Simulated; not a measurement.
# S_O in Al2O3 (R-3c): charge-transition levels and formation energies

Charge states of S_O in Al2O3 (R-3c), set against the band edges. Model: a cell of 80 host atoms with 1 O taken out and 1 S put in.

Main program and level: unnamed code; place-levels on PBEsol runs: charge-transition levels and formation energies with image-charge correction and potential alignment at the atomic sites; PAW set soft_1.

**What experiment says.**

“Multi-petahertz electron interference in Cr:Al2O3 solid-state material” (2018, pmc:5906618) quotes from earlier work for Al2O3, alpha (corundum) (high-purity reference sample): band gap (optical band gap of host from absorption) 8.7 eV [literature value quoted for a high-purity sample; optical absorption edge, temperature …].

Most raw output is cut from this account.

### 1. Set-up

The cell holds 80 atoms: 32 Al, 47 O and 1 S. Its edges and angles: a = 10.278 Å, b = 10.278 Å, c = 10.278 Å, α = 55.3°, β = 55.3°, γ = 55.3°. It derives from Al2O3 (space group R-3c). Nearest the centre at fractional (0.625, 0.278, 0.472): S49 at 0.00 Å, Al2 at 1.86 Å, Al41 at 1.86 Å, Al53 at 1.97 Å, Al54 at 1.97 Å, O16 at 2.53 Å, O80 at 2.53 Å, O58 at 2.62 Å.

Screening for the image-charge correction: ε∞ = (3.29, 3.29, 3.26), ε0 = (9.66, 9.66, 11.75), from a response run on this crystal (DFPT, PBEsol) at that run's own cell.

The cell's shortest repeat is 9.5 Å.

### 2. Charge states

A transition level is the Fermi level at which two charge states cost the same, so each charge needs its own total energy, at its own relaxed structure.

Random displacements of about 0.05 Å break the site symmetry at the start, so that the relaxation can reach a distorted minimum if there is one. Forces are taken at one point at (¼, ¼, ¼). The cell holds 1 electron more than the neutral one, with a uniform background that keeps it neutral on the whole. The electron count is odd, so at least one spin is unpaired; this run locks the moment at 1 μB.

The sampling was tested on the host first: at the k-points planned (1x1x1 shifted 0.25 0.25 0.25) its energy lies 0.004 eV an atom from the dense-mesh value, under the bound of 0.02 eV set for this test; that bounds the host's error, not the defect's.

One state's input; the others differ in charge, spin, start and seed, and in occupations where the table says so.

File qm1_M1.relax/input.yaml:

```yaml
crystal:
  lattice:
    - [2.38665266, 1.37793456, 4.33762254]
    - [-2.38665266, 1.37793456, 4.33762254]
    - [0.0, -2.75586912, 4.33762254]
  atoms:
    - { symbol: Al, position: [0.6479532, 0.6479532, 0.6479532] }
    - { symbol: Al, position: [0.8520468, 0.8520468, 0.8520468] }
    - { symbol: Al, position: [0.1479532, 0.1479532, 0.1479532] }
    - { symbol: Al, position: [0.3520468, 0.3520468, 0.3520468] }
    - { symbol: O, position: [0.44416831, 0.05583169, 0.75] }
    - { symbol: O, position: [0.94416831, 0.25, 0.55583169] }
    - { symbol: O, position: [0.05583169, 0.75, 0.44416831] }
    - { symbol: O, position: [0.75, 0.44416831, 0.05583169] }
    - { symbol: O, position: [0.25, 0.55583169, 0.94416831] }
    - { symbol: O, position: [0.55583169, 0.94416831, 0.25] }
  supercell: [2, 2, 2]
  defects: [{ substitution: { at: 48, symbol: S } }]
total_charge: -1
basis:
  ecutwfc: 420
  xc_grid: 2
hamiltonian:
  xc: pbesol
  pseudopotentials: { kind: paw, paw: { folder: soft_1 }, xc_functional: pbe }
kpoints:
  mp_grid: { grid: [1, 1, 1], shift: [0.25, 0.25, 0.25] }
magnetization:
  spin_polarized: true
  initial_magnetization: 1
  spin_locking: { lock_magnetization: hard }
scf:
  occupations: { method: fixed }
  max_iter: 80
output:
  forces: true
  charged_corrections: { epsilon: [3.29, 3.29, 3.26], static_epsilon: [9.66, 9.66, 11.75] }
relax:
  f_tol: 0.02
  max_steps: 80
  random_displacement: { amplitude: 0.05, seed: 422 }
checkpoint:
  write: "../qm1_M1.relax.run"
  compress: false
  write_wavefunctions: true
  write_every: 100000
```

Command:

```bash
dft run input.yaml --threads 4 --pin off --max-ram 7536MiB --backend cpu --events-out ev --progress --plain --runs-dir out
```

The relaxed structure is kept and the sampling changed to a 2×2×2 shifted mesh.

The run of this state that the levels use, under PBEsol:

File qm1_M1.point/input.yaml:

```yaml
crystal:
  checkpoint: "../qm1_M1.relax.run"
  host: checkpoint
total_charge: -1
basis:
  ecutwfc: 420
  xc_grid: 2
hamiltonian:
  xc: pbesol
  pseudopotentials: { kind: paw, paw: { folder: soft_1 }, xc_functional: pbe }
kpoints:
  mp_grid: { grid: [2, 2, 2], shift: [0.5, 0.5, 0.5] }
magnetization:
  spin_polarized: true
  initial_magnetization: 1
  spin_locking: { lock_magnetization: hard }
scf:
  occupations: { method: fermi_dirac, width: 0.01 }
  max_iter: 80
output:
  forces: true
  eigenvalues: true
  charged_corrections:
    epsilon: [3.29, 3.29, 3.26]
    static_epsilon: [9.66, 9.66, 11.75]
    defect_position: [0.625, 0.277916, 0.472084]
  eigenstates: { localisation: true }
  populations: true
  efg: {}
  band_densities: [{ bands: [v1, v1] }, { bands: [c1, c1] }]
  write_density: true
  write_potential: true
  volumetric_format: npy
checkpoint:
  read: "../qm1_M1.relax.run"
  write: "../qm1_M1.point.run"
  compress: false
  write_wavefunctions: false
  write_every: 100000
```

Relaxations under PBEsol at one point at (¼, ¼, ¼); times on 4 threads of Arm Neoverse V1, shared host:

```csv
charge,moment (μB),occupations,outcome,steps,largest displacement against the far atoms (Å),time
−1,1,fixed,converged,6,0.30,1.8 min
0,0,fixed,converged,5,0.29,51 s
+1,1,fixed,converged,6,0.35,2.3 min
```

Single points under PBEsol at a 2×2×2 shifted mesh; times on 4 threads of Arm Neoverse V1, shared host:

| charge | moment (μB) | occupations | outcome | time |
| --- | --- | --- | --- | --- |
| −1 | 1 | fermi-dirac | converged | 3 min |
| 0 | 0 | fermi-dirac | converged | 76 s |
| +1 | 1 | fermi-dirac | converged | 2.5 min |

Distances (Å) from S49 to the nearest atoms after relaxation with PBEsol:

| charge | moment (μB) | 1. | 2. | 3. | 4. | 5. | 6. |
| --- | --- | --- | --- | --- | --- | --- | --- |
| −1 | 1 | Al 2.10 | Al 2.10 | Al 2.19 | Al 2.19 | O 2.69 | O 2.69 |
| 0 | 0 | Al 2.09 | Al 2.09 | Al 2.18 | Al 2.18 | O 2.69 | O 2.69 |
| +1 | 1 | Al 2.12 | Al 2.12 | Al 2.27 | Al 2.27 | O 2.68 | O 2.68 |

### 3. place-levels, PBEsol

A charged cell interacts with its images and the background, and its potential has another zero than the host's. place-levels removes the first by a point-charge model, screened by the static dielectric constant since the ions have relaxed around the charge, and the second by comparing potentials at atoms far from the defect.

The host is a run of the defect-free crystal in the same cutoffs, grids and k-points, so that basis and sampling errors cancel in part in the differences. The host is run in a cell of 10 atoms on a matching mesh. Its band edges are searched through the zone by a band path, so the gap is smaller than, or equal to, that on the mesh. Chemical potentials are energies per atom of O (O2 molecule) and S (S12 rings, Pnnm, not the stable S8 form), run with the same functional and cutoff.

File levels.point.yaml:

```yaml
host:
  run: host.point.run
states: [qm1_M1.point.run, q0.point.run, qp1_M1.point.run]
geometry_from:
  qm1_M1.point.run: qm1_M1.relax.run
  q0.point.run: q0.relax.run
  qp1_M1.point.run: qp1_M1.relax.run
  host.point.run: host.relax.run
chemical_potentials:
  O:
    energy: -558.291301
    dataset: <sha256 of the dataset>
  S:
    energy: -884.879195
    dataset: "<sha256 of the dataset>"
epsilon: [3.29, 3.29, 3.26]
static_epsilon: [9.66, 9.66, 11.75]
vertical:
  - { from: qm1_M1.point.run, to: qm1_M1.point_neutral.run }
  - { from: qp1_M1.point.run, to: qp1_M1.point_neutral.run }
```

Command:

```bash
dft place-levels levels.point.yaml -- --threads 4 --pin off --max-ram 7536MiB
```

It took 0.39 s on 4 threads of Arm Neoverse V1, shared host.

Levels between the charges placed, in eV above the valence top:

```csv
,gap (eV),(+1/0),(0/−1)
PBEsol,6.04,0.91,6.06
```

Corrections by state:

```csv
charge,moment (μB),image terms and alignment (eV),band filling (eV),ε used,"over the lowest of its charge, as the program ranks them, band filling apart (eV)"
+1,1.0,0.366,-,"principal values (9.66, 9.66, 11.75)",0.000
0,0.0,0.000,-,-,0.000
−1,1.0,-0.026,-1.151,"principal values (9.66, 9.66, 11.75)",0.000
```

The charged structures listed were also run neutral, and place-levels reads from each pair, by the potential or the spins, how wide the charge is by which they differ; that can be the carrier of either run.

| charge | rms radius (Å) | spread where it is widest against the cell (Å) | wide from (Å) | reading |
| --- | --- | --- | --- | --- |
| +1 | 1.6 | 1.01 | 1.36 | narrow |
| −1 | 6.0 | 3.60 | 1.36 | wide |

The neutral runs of these pairs need not share the spin of the lowest neutral state, and very wide values only mean spread over the cell.

From the program's caveats on the states, each cut to its opening words:

- charge −1 (1 μB): it parts from the run at its places by a charge that spreads by about 3.6 Å along one vector (1.4 Å or more is wide), by its potential at epsilon [3.29, 3.29, [...]
- charge −1 (1 μB): a band-filling correction moves a carrier to the host's band edge, which changes its energy by -1.151 eV
- charge −1 (1 μB): its moments are held at its close (magnetization.spin_locking), by a field of 0.425 eV a Bohr magneton, and its energy and levels are of the state that this [...]

The host's formation energy from the elements is -3.093 eV per atom; it sets how far the chemical potentials can move.

Limit set by the element alone; other compounds of these elements are not counted. Chemical potentials from the elements' reference states: Al 0.00 eV, O -5.15 eV, S 0.00 eV. Formation energies (Al-rich), with the Fermi level at the valence top and at the conduction bottom (gap 6.04 eV):

```
charge  at valence top (eV)  at conduction bottom (eV)  correction included (eV)
    +1                 0.52                       6.55                      0.37
     0                 1.43                       1.43                      0.00
    −1                 7.49                       1.45                     -1.18
```

```csv
Fermi level (eV),lowest formation energy (eV)
0.00,0.52
0.55,1.06
1.10,1.43
1.65,1.43
2.19,1.43
2.74,1.43
3.30,1.43
3.84,1.43
4.39,1.43
4.94,1.43
5.49,1.43
6.04,1.43
```

Limit set by the element alone; other compounds of these elements are not counted. Chemical potentials from the elements' reference states: O 0.00 eV, Al -7.73 eV, S 0.00 eV. Formation energy by charge state (O-rich; gap 6.04 eV):

```csv
charge,at valence top (eV),at conduction bottom (eV),correction included (eV)
+1,5.67,11.71,0.37
0,6.58,6.58,0.00
−1,12.64,6.61,-1.18
```

Fermi level (eV), lowest formation energy (eV) and a bar from the least value:
```
     0.00       5.67 
     0.55       6.22 ##################
     1.10       6.58 ##############################
     1.65       6.58 ##############################
     2.19       6.58 ##############################
     2.74       6.58 ##############################
     3.30       6.58 ##############################
     3.84       6.58 ##############################
     4.39       6.58 ##############################
     4.94       6.58 ##############################
     5.49       6.58 ##############################
     6.04       6.58 ##############################
```

### 4. Effect of the sampling

The relaxations' own energies give the levels at their sampling, for comparison.

File levels.relax_mesh.yaml:

```yaml
host:
  run: host.relax.run
states: [qm1_M1.relax.run, q0.relax.run, qp1_M1.relax.run]
chemical_potentials:
  O:
    energy: -558.291301
    dataset: <sha256 of the dataset>
  S:
    energy: -884.879195
    dataset: "<sha256 of the dataset>"
```

Command:

```bash
dft place-levels levels.relax_mesh.yaml -- --threads 4 --pin off --max-ram 7536MiB
```

The job ended after 0.13 s (4 threads).

Levels between neighbouring charges, in eV above the valence top:

```csv
,gap (eV),(+1/0),(0/−1)
"one point at (¼, ¼, ¼)",6.04,0.92,6.06
a 2×2×2 shifted mesh,6.04,0.91,6.06
```

Going from one point at (¼, ¼, ¼) to a 2×2×2 shifted mesh moves the levels that carry no band-filling term by up to 0.01 eV and formation energies against the elements by up to 0.01 eV; band-filling terms, which differ between samplings, are in these energies.

### 5. Summary of results

* gap of the host: 6.04 eV (PBEsol)
* level (plus 1/0): 0.91 eV above the valence top
* level (0/minus 1): 6.06 eV above the valence top, past the conduction bottom (7.21 eV above the valence top without the band-filling term)
* lowest of the charges placed, just above the valence top (0.02 eV): +1
* lowest of the charges placed, just below the conduction bottom (0.02 eV): 0
* lowest formation energy at mid-gap of the charges run, Al-rich: 1.43 eV
* lowest formation energy at mid-gap of the charges run, O-rich: 6.58 eV

In words: Of the charges placed (−1, 0 and +1), the lowest changes at 0.91 eV (+1/0) above the valence top, in a gap of 6.04 eV. Charges above +1 were not placed, so these runs say nothing of levels that involve them. States placed: +1 at 1 μB; 0 at 0 μB; −1 at 1 μB. Other spin states or structures, where not listed, weren't placed. The program finds carriers beyond a band edge of the host and adds a band-filling term at charge −1 (-1.15 eV); steps to such a charge show no bound level, and a defect level inside a band would be read the same way. S is taken at its element; compounds, which aren't counted here, bound the chemical potentials and would shift these formation energies. Going from one point at (¼, ¼, ¼) to a 2×2×2 shifted mesh moves the levels that carry no band-filling term by up to 0.01 eV and formation energies against the elements by up to 0.01 eV; band-filling terms, which differ between samplings, are in these energies. Keep in mind: PBEsol makes the gap too small and tends to spread out bound carriers; where a gas molecule sets a chemical potential or the host's formation energy, its binding is uncorrected.

Computed beside measured:

```
                                                                                                 quantity  measured           PBEsol
band gap (least gap of the host; the measured gap is an optical one, which needn't be the least gap) (eV)       8.7  6.04 (-2.66 eV)
```

Measured values from pmc:5906618 (2018).

**Verdict.** The band gap is off by -2.66 eV: a clear miss. Local and semilocal functionals usually give gaps below the measured ones. An optical gap can lie under the band gap by the exciton's binding. Zero-point and thermal motion shift the measured gap.

[Logs are printed without paths, hosts, clocks, repeated set-up lines and the standing remarks that a program may print on its own settings, such as how far it seeks lower states.]

[Hosts, paths, dates, database ids (printed as entryN), source tags and the programs' standing remarks are cut or masked in the printed files.]

[Where a table of states has a column of steps, it counts the stored structures, which are thinned; the runs took as many ionic steps or more.]

[A defect's name tells the site on which it was built; relaxed atoms can leave that site.]

[For some hosts the program warned that the k-mesh of the response run may be too coarse for force constants and the static dielectric constant; such warnings are not shown here.]
